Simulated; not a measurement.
**GaP (F-43m): the gap up the ladder of methods**

What gap does each level of theory give for GaP (F-43m), and in what time?

Main program and level: unnamed code; density functionals, hybrids and G0W0, plane waves, PAW.

**What was measured.**

- Gap 2.25 ± 0.04 eV: optical gap from Tauc plot (fundamental, indirect); spectroscopic ellipsometry, Tauc-Lorentz fit and Tauc plot; 300 K; film (GaP layer on Si reference sample) on Si (“Assessment of GaPSb/Si tandem material association properties for photoelectrochemical cells”, 2020, arxiv:2002.02774).

This is a report of a sequence of runs, with most program output left out.

In doubt: masses and optical values from hybrid runs of this build are listed as unsure (step 10), which bears on the screening that GW takes from such a start.

### 1. The structure

The structure is cubic, space group F-43m (No. 216). The conventional cell has a = 5.451 Å, b = 5.451 Å, c = 5.451 Å, α = 90.00°, β = 90.00°, γ = 90.00°. Nearest to Ga lie 4 P at 2.36 Å. Nearest to P lie 4 Ga at 2.36 Å. Farther neighbours are not listed.

The cell and positions come from the Crystallography Open Database and are kept as given unless a step says otherwise. The default PAW set here is soft_2. Its files were made with PBE.

### 2. LDA on the 8×8×8 mesh

This step: DFT, LDA, plane waves, PAW.

input.yaml reads:

```yaml
crystal:
  lattice:
    - [0.0, 2.72525, 2.72525]
    - [2.72525, 0.0, 2.72525]
    - [2.72525, 2.72525, 0.0]
  atoms:
    - { symbol: Ga, position: [0.0, 0.0, 0.0] }
    - { symbol: P, position: [0.25, 0.25, 0.25] }
kpoints:
  mp_grid: { grid: [8, 8, 8] }
  band_path:
    path:
      - [0.0, 0.0, 0.0]
      - [-0.5, -0.5, 0.0]
      - [-0.375, -0.375, 0.25]
      - [-0.375, 0.0, 0.375]
      - [0.0, 0.0, 0.5]
      - [-0.5, -0.25, 0.25]
      - [-0.45, -0.45, 0.0]
    npoints: 1
hamiltonian:
  xc: lda
scf:
  occupations: { method: fixed }
  n_extra_bands: 4
output:
  eigenvalues: true
```

Run with:

```sh
dft run input.yaml --threads 3 --pin off --max-ram 64512MiB --backend cuda --events-out ev --progress --plain --runs-dir out --devices 1 --max-vram 24GiB  # rebuilt from the run's record
```

Elapsed: 3 s, on 1 × NVIDIA H100 80GB HBM3 (shared by 3 runs) with 3 threads of AMD EPYC 7R13 (Zen 3), shared host; peak memory 0.89 GiB; 3.3 s of CPU time.

Numbers from this step:

- gap: 1.448 eV
- valence top at: Γ
- conduction bottom at: k = (-0.450, -0.450, 0.000)
- least direct gap: 1.609 eV

Over mesh and listed points the gap is 1.448 eV, from k = Γ to k = (-0.450, -0.450, 0.000). The least direct gap found is 1.609 eV, at k = Γ. On the 8×8×8 mesh alone the same run gives 1.491 eV, so that mesh misses an edge of LDA: 1.491 − 1.448 = +0.043 eV.

### 3. PBE on the 8×8×8 mesh

Levels along a band path and on the mesh show where this functional puts the band edges.

This step: DFT, PBE, plane waves, PAW.

input.yaml reads:

```yaml
crystal:
  lattice:
    - [0.0, 2.72525, 2.72525]
    - [2.72525, 0.0, 2.72525]
    - [2.72525, 2.72525, 0.0]
  atoms:
    - { symbol: Ga, position: [0.0, 0.0, 0.0] }
    - { symbol: P, position: [0.25, 0.25, 0.25] }
kpoints:
  mp_grid: { grid: [8, 8, 8] }
  band_path:
    path:
      - [[0.0, 0.0, 0.0], [-0.5, -0.5, 0.0], [-0.375, -0.375, 0.25]]
      - [[-0.375, 0.0, 0.375], [0.0, 0.0, 0.0], [0.0, 0.0, 0.5], [-0.5, -0.25, 0.25], [-0.5, -0.5, 0.0]]
    npoints: 10
hamiltonian:
  xc: pbe
scf:
  occupations: { method: fermi_dirac, width: 0.02 }
  n_extra_bands: 4
output:
  eigenvalues: true
  write_density: true
  write_potential: true
  elf: true
  volumetric_format: npy
```

Elapsed: 2.4 s, on 1 × NVIDIA H100 80GB HBM3 (shared by 3 runs) with 3 threads; peak memory 0.93 GiB; 2.4 s of CPU time.

Numbers from this step:

```yaml
filled_bands: 9
gap: 1.603 eV
valence_top_at: Γ
conduction_bottom_at: k = (-0.450, -0.450, 0.000)
least_direct_gap: 1.828 eV
```

Over mesh and path the gap is 1.603 eV, from k = Γ to k = (-0.450, -0.450, 0.000). The least direct gap found is 1.828 eV, at k = Γ. On the 8×8×8 mesh alone the same run gives 1.642 eV, so that mesh misses an edge of PBE: 1.642 − 1.603 = +0.039 eV. PBE against LDA: 1.603 − 1.448 = +0.155 eV, with the same mesh, files and cutoff, and both edges at the same k points.

### 4. PBE+SOC on the 8×8×8 mesh

This run has two-component orbitals with spin-orbit coupling.

This step: DFT, PBE with spin-orbit coupling, plane waves, PAW.

input.yaml, the sections that differ from step 3:

```yaml
kpoints:
  mp_grid: { grid: [8, 8, 8] }
  band_path:
    path:
      - [0.0, 0.0, 0.0]
      - [-0.5, -0.5, 0.0]
      - [-0.375, -0.375, 0.25]
      - [-0.375, 0.0, 0.375]
      - [0.0, 0.0, 0.5]
      - [-0.5, -0.25, 0.25]
      - [-0.45, -0.45, 0.0]
    npoints: 1
scf:
  occupations: { method: fixed }
  n_extra_bands: 8
magnetization:
  noncollinear: true
  spin_orbit: true
output:
  eigenvalues: true
# crystal, hamiltonian: as in step 3
```

Elapsed: 6.7 s, on 1 × NVIDIA H100 80GB HBM3 (shared by 3 runs) with 3 threads; peak memory 0.96 GiB.

Numbers from this step:

| Item | Value |
| --- | --- |
| gap | 1.575 eV |
| valence top at | Γ |
| conduction bottom at | k = (-0.450, -0.450, 0.000) |
| least direct gap | 1.801 eV |

Over mesh and listed points the gap is 1.575 eV, from k = Γ to k = (-0.450, -0.450, 0.000). The least direct gap found is 1.801 eV, at k = Γ. On the 8×8×8 mesh alone the same run gives 1.614 eV, so that mesh misses an edge of PBE+SOC: 1.614 − 1.575 = +0.039 eV. PBE+SOC against PBE: 1.575 − 1.603 = −0.028 eV, with the same mesh, set of files (read in its fully relativistic form for the spin-orbit run) and cutoff, and both edges at the same k points. The spin-orbit run sees mesh and listed points alone, so its gap is an upper bound: the coupling can move an edge off these points, the more so as this crystal has no centre of inversion, and the change over the zone, its sign included where it is small, is not known.

### 5. r2SCAN on the 8×8×8 mesh

r2SCAN is a meta-GGA: it depends on the kinetic-energy density as well as on the density and its gradient.

This step: DFT, r2SCAN, plane waves, PAW.

Changes to input.yaml since step 4:

```diff
@@ -21,9 +21,6 @@
 hamiltonian:
-  xc: pbe
+  xc: r2scan
 scf:
   occupations: { method: fixed }
-  n_extra_bands: 8
-magnetization:
-  noncollinear: true
-  spin_orbit: true
+  n_extra_bands: 4
 output:
```

Run time: 3.2 s. Hardware: 1 × NVIDIA H100 80GB HBM3 (shared by 3 runs) with 3 threads; peak memory 0.94 GiB.

Numbers from this step:

```yaml
gap: 1.855 eV
valence_top_at: Γ
conduction_bottom_at: k = (-0.450, -0.450, 0.000)
least_direct_gap: 2.365 eV
```

Over mesh and listed points the gap is 1.855 eV, from k = Γ to k = (-0.450, -0.450, 0.000). The least direct gap found is 2.365 eV, at k = Γ. On the 8×8×8 mesh alone the same run gives 1.894 eV, so that mesh misses an edge of r2SCAN: 1.894 − 1.855 = +0.039 eV. r2SCAN against PBE: 1.855 − 1.603 = +0.252 eV. The runs also differ in plane-wave cutoff (420 eV and 500 eV), so how much of this comes from the functional alone is not known.

### 6. HSE06 on the 6×6×6 mesh

HSE06 mixes in a quarter of exact exchange at short range.

This step: DFT, HSE06, plane waves, PAW.

Changes to input.yaml since step 5:

```diff
@@ -9,3 +9,3 @@
 kpoints:
-  mp_grid: { grid: [8, 8, 8] }
+  mp_grid: { grid: [6, 6, 6] }
   band_path:
@@ -21,3 +21,3 @@
 hamiltonian:
-  xc: r2scan
+  xc: hse06
 scf:
```

It took 14 s on 1 × NVIDIA H100 80GB HBM3 (shared by 3 runs) with 3 threads; peak memory 1.2 GiB; 15 s of CPU time.

This step gave:

```
gap                     : 2.261 eV
valence top at          : Γ
conduction bottom at    : k = (-0.450, -0.450, 0.000)
least direct gap        : 2.800 eV
exact-exchange fraction : 0.25
```

Over mesh and listed points the gap is 2.261 eV, from k = Γ to k = (-0.450, -0.450, 0.000). The least direct gap found is 2.800 eV, at k = Γ. On the 6×6×6 mesh alone the same run gives 2.289 eV, so that mesh misses an edge of HSE06: 2.289 − 2.261 = +0.028 eV. HSE06 against PBE: 2.261 − 1.603 = +0.658 eV. The runs also differ in mesh (8×8×8 and 6×6×6), so how much of this comes from the functional alone is not known.

### 7. PBE0 on the 6×6×6 mesh

PBE0 mixes in a quarter of exact exchange at all distances.

This step: DFT, PBE0, plane waves, PAW.

Changes to input.yaml since step 6:

```diff
@@ -21,3 +21,3 @@
 hamiltonian:
-  xc: hse06
+  xc: pbe0
 scf:
@@ -27 +27,5 @@
   eigenvalues: true
+  write_density: true
+  write_potential: true
+  elf: true
+  volumetric_format: npy
```

It took 14 s on 1 × NVIDIA H100 80GB HBM3 (shared by 3 runs) with 3 threads; peak memory 1.2 GiB.

Numbers from this step:

* gap: 2.927 eV
* valence top at: Γ
* conduction bottom at: k = (-0.450, -0.450, 0.000)
* least direct gap: 3.446 eV
* exact-exchange fraction: 0.25

Over mesh and listed points the gap is 2.927 eV, from k = Γ to k = (-0.450, -0.450, 0.000). The least direct gap found is 3.446 eV, at k = Γ. On the 6×6×6 mesh alone the same run gives 2.956 eV, so that mesh misses an edge of PBE0: 2.956 − 2.927 = +0.029 eV. PBE0 against HSE06: 2.927 − 2.261 = +0.666 eV, with the same mesh, files and cutoff, and both edges at the same k points.

### 8. DDH-PBE0 on the 6×6×6 mesh

The input asks for a share of exact exchange of one over the crystal's ε∞, which the program works out first.

This step: DFT, dielectric-dependent PBE0 (fraction 1/eps_inf of PBE), plane waves, PAW.

input.yaml, the sections that differ from step 7:

```yaml
crystal:
  lattice:
    - [0.0, 2.72525, 2.72525]
    - [2.72525, 0.0, 2.72525]
    - [2.72525, 2.72525, 0.0]
  atoms:
    - { symbol: Ga, position: [0.0, 0.0, 0.0] }
    - { symbol: P, position: [0.25, 0.25, 0.25] }
  host: atoms
hamiltonian:
  xc:
    exchange: pbe
    correlation: pbe
    exx: { coeff: inverse_dielectric }
output:
  eigenvalues: true
# kpoints, scf: as in step 7
```

Run time: 14 s. Hardware: 1 × NVIDIA H100 80GB HBM3 (shared by 3 runs) with 3 threads; peak memory 1.3 GiB.

This step gave:

* gap: 2.101 eV
* valence top at: Γ
* conduction bottom at: k = (-0.450, -0.450, 0.000)
* least direct gap: 2.432 eV
* exact-exchange fraction: 0.09642

Over mesh and listed points the gap is 2.101 eV, from k = Γ to k = (-0.450, -0.450, 0.000). The least direct gap found is 2.432 eV, at k = Γ. On the 6×6×6 mesh alone the same run gives 2.144 eV, so that mesh misses an edge of DDH-PBE0: 2.144 − 2.101 = +0.043 eV. DDH-PBE0 against PBE0: 2.101 − 2.927 = −0.826 eV, with the same mesh, files and cutoff, and both edges at the same k points.

### 9. G0W0@PBE, 6×6×6 mesh, 259 empty bands, screening to 200 eV

G0W0 replaces the xc potential by a self-energy built once from the orbitals of the start. Levels are corrected in the window of bands that the input names, at points of the mesh.

This step: G0W0 on PBE, plane waves, PAW.

input.yaml reads:

```yaml
crystal:
  lattice:
    - [0.0, 2.72525, 2.72525]
    - [2.72525, 0.0, 2.72525]
    - [2.72525, 2.72525, 0.0]
  atoms:
    - { symbol: Ga, position: [0.0, 0.0, 0.0] }
    - { symbol: P, position: [0.25, 0.25, 0.25] }
kpoints:
  mp_grid: { grid: [6, 6, 6] }
hamiltonian:
  xc: pbe
scf:
  occupations: { method: fixed }
gw:
  n_empty_bands: 259
  ecut_chi: 200.0
  qp_bands: [v2, c2]
  qp_kpoints: band_edges
  screening: { model: contour_deformation }
```

It took 12 s on 1 × NVIDIA H100 80GB HBM3 (shared by 3 runs) with 3 threads; peak memory 1.3 GiB.

Numbers from this step:

```yaml
bands_summed: 268
rpa_eps_infinity_on_this_mesh_eigenvalues: 12.17, 12.17, 12.17
plane_waves_in_the_screening_matrix: 259
g0w0_gap_over_the_corrected_points: 2.187 eV
k_of_the_valence_top: 0, 0, 0
k_of_the_conduction_bottom: 0, -0.5, -0.5
starting_gap_on_the_mesh: 1.651 eV
z_at_the_valence_top: 0.7649
z_at_the_conduction_bottom: 0.7926
least_direct_g0w0_gap_over_the_corrected_points: 2.604 eV
```

Over 9 of 16 irreducible mesh points the G0W0 gap is 2.187 eV, from k = Γ to k = (0.000, -0.500, -0.500). The PBE gap of this run on the mesh is 1.651 eV. The two states that bound the G0W0 gap lie that far apart at the start, so the correction of the gap is 2.187 − 1.651 = +0.536 eV.

### 10. G0W0@HSE06, 6×6×6 mesh, 120 empty bands, screening to 120 eV

This step: G0W0 on HSE06, plane waves, PAW.

Changes to input.yaml since step 9:

```diff
@@ -11,3 +11,3 @@
 hamiltonian:
-  xc: pbe
+  xc: hse06
 scf:
@@ -15,4 +15,4 @@
 gw:
-  n_empty_bands: 259
-  ecut_chi: 200.0
+  n_empty_bands: 120
+  ecut_chi: 120
   qp_bands: [v2, c2]
```

Elapsed: 17 s, on 1 × NVIDIA H100 80GB HBM3 (shared by 3 runs) with 3 threads; peak memory 1.4 GiB; 25 s of CPU time.

Numbers from this step:

```yaml
bands_summed: 129
rpa_eps_infinity_on_this_mesh_eigenvalues: 8.516, 8.516, 8.516
plane_waves_in_the_screening_matrix: 113
g0w0_gap_over_the_corrected_points: 2.415 eV
k_of_the_valence_top: 0, 0, 0
k_of_the_conduction_bottom: 0, -0.5, -0.5
starting_gap_on_the_mesh: 2.289 eV
z_at_the_valence_top: 0.7910
z_at_the_conduction_bottom: 0.8146
least_direct_g0w0_gap_over_the_corrected_points: 3.109 eV
```

Over 9 of 16 irreducible mesh points the G0W0 gap is 2.415 eV, from k = Γ to k = (0.000, -0.500, -0.500). The HSE06 gap of this run on the mesh is 2.289 eV. The two states that bound the G0W0 gap lie that far apart at the start, so the correction of the gap is 2.415 − 2.289 = +0.126 eV. G0W0@HSE06 against G0W0@PBE with 129 bands (a further run, in the table below): 2.415 − 2.119 = +0.296 eV, with the same mesh, files and cutoffs, and both edges at the same k points.

### 11. G0W0@LDA, 6×6×6 mesh, 120 empty bands, screening to 120 eV

This step: G0W0 on LDA, plane waves, PAW.

Changes to input.yaml since step 10:

```diff
@@ -11,3 +11,3 @@
 hamiltonian:
-  xc: hse06
+  xc: lda
 scf:
```

It took 10 s on 1 × NVIDIA H100 80GB HBM3 (shared by 3 runs) with 3 threads; peak memory 1.1 GiB; 15 s of CPU time.

Numbers from this step:

```yaml
bands_summed: 129
rpa_eps_infinity_on_this_mesh_eigenvalues: 13.61, 13.61, 13.61
plane_waves_in_the_screening_matrix: 113
g0w0_gap_over_the_corrected_points: 2.078 eV
k_of_the_valence_top: 0, 0, 0
k_of_the_conduction_bottom: 0, -0.5, -0.5
starting_gap_on_the_mesh: 1.491 eV
z_at_the_valence_top: 0.7632
z_at_the_conduction_bottom: 0.7905
least_direct_g0w0_gap_over_the_corrected_points: 2.590 eV
```

Over 9 of 16 irreducible mesh points the G0W0 gap is 2.078 eV, from k = Γ to k = (0.000, -0.500, -0.500). The LDA gap of this run on the mesh is 1.491 eV. The two states that bound the G0W0 gap lie that far apart at the start, so the correction of the gap is 2.078 − 1.491 = +0.587 eV. G0W0@LDA against G0W0@HSE06 with 129 bands: 2.078 − 2.415 = −0.337 eV, with the same mesh, files and cutoffs, and both edges at the same k points.

[end of part 1 of 2]

[Paths, hosts, dates, memory and timing lines, banners, echoed tables and standing remarks are left out of the program output.]

[Logs are printed without paths, hosts, clocks, repeated set-up lines and the standing remarks that a program may print on its own settings, such as how far it seeks lower states.]

[Runs of the session that timed out or met a known fault of the program may be left out.]

[Cells called generated may have been cut or substituted from an entry of the Crystallography Open Database or the Materials Project.]

[Hosts, paths, dates, database ids (printed as entryN), source tags and the programs' standing remarks are cut or masked in the printed files.]

[Where an RPA ε∞ is given, it is that of the G0W0 mesh and is not shown converged in it. Names of k-points follow the symmetry that the program found, which can be lower than the space group named. Band edges on a path are those of the sampled points; other points can move an edge, and change direct to indirect where valleys lie close.]

[Hybrid gaps are those of their k-mesh and are not shown converged in it.]
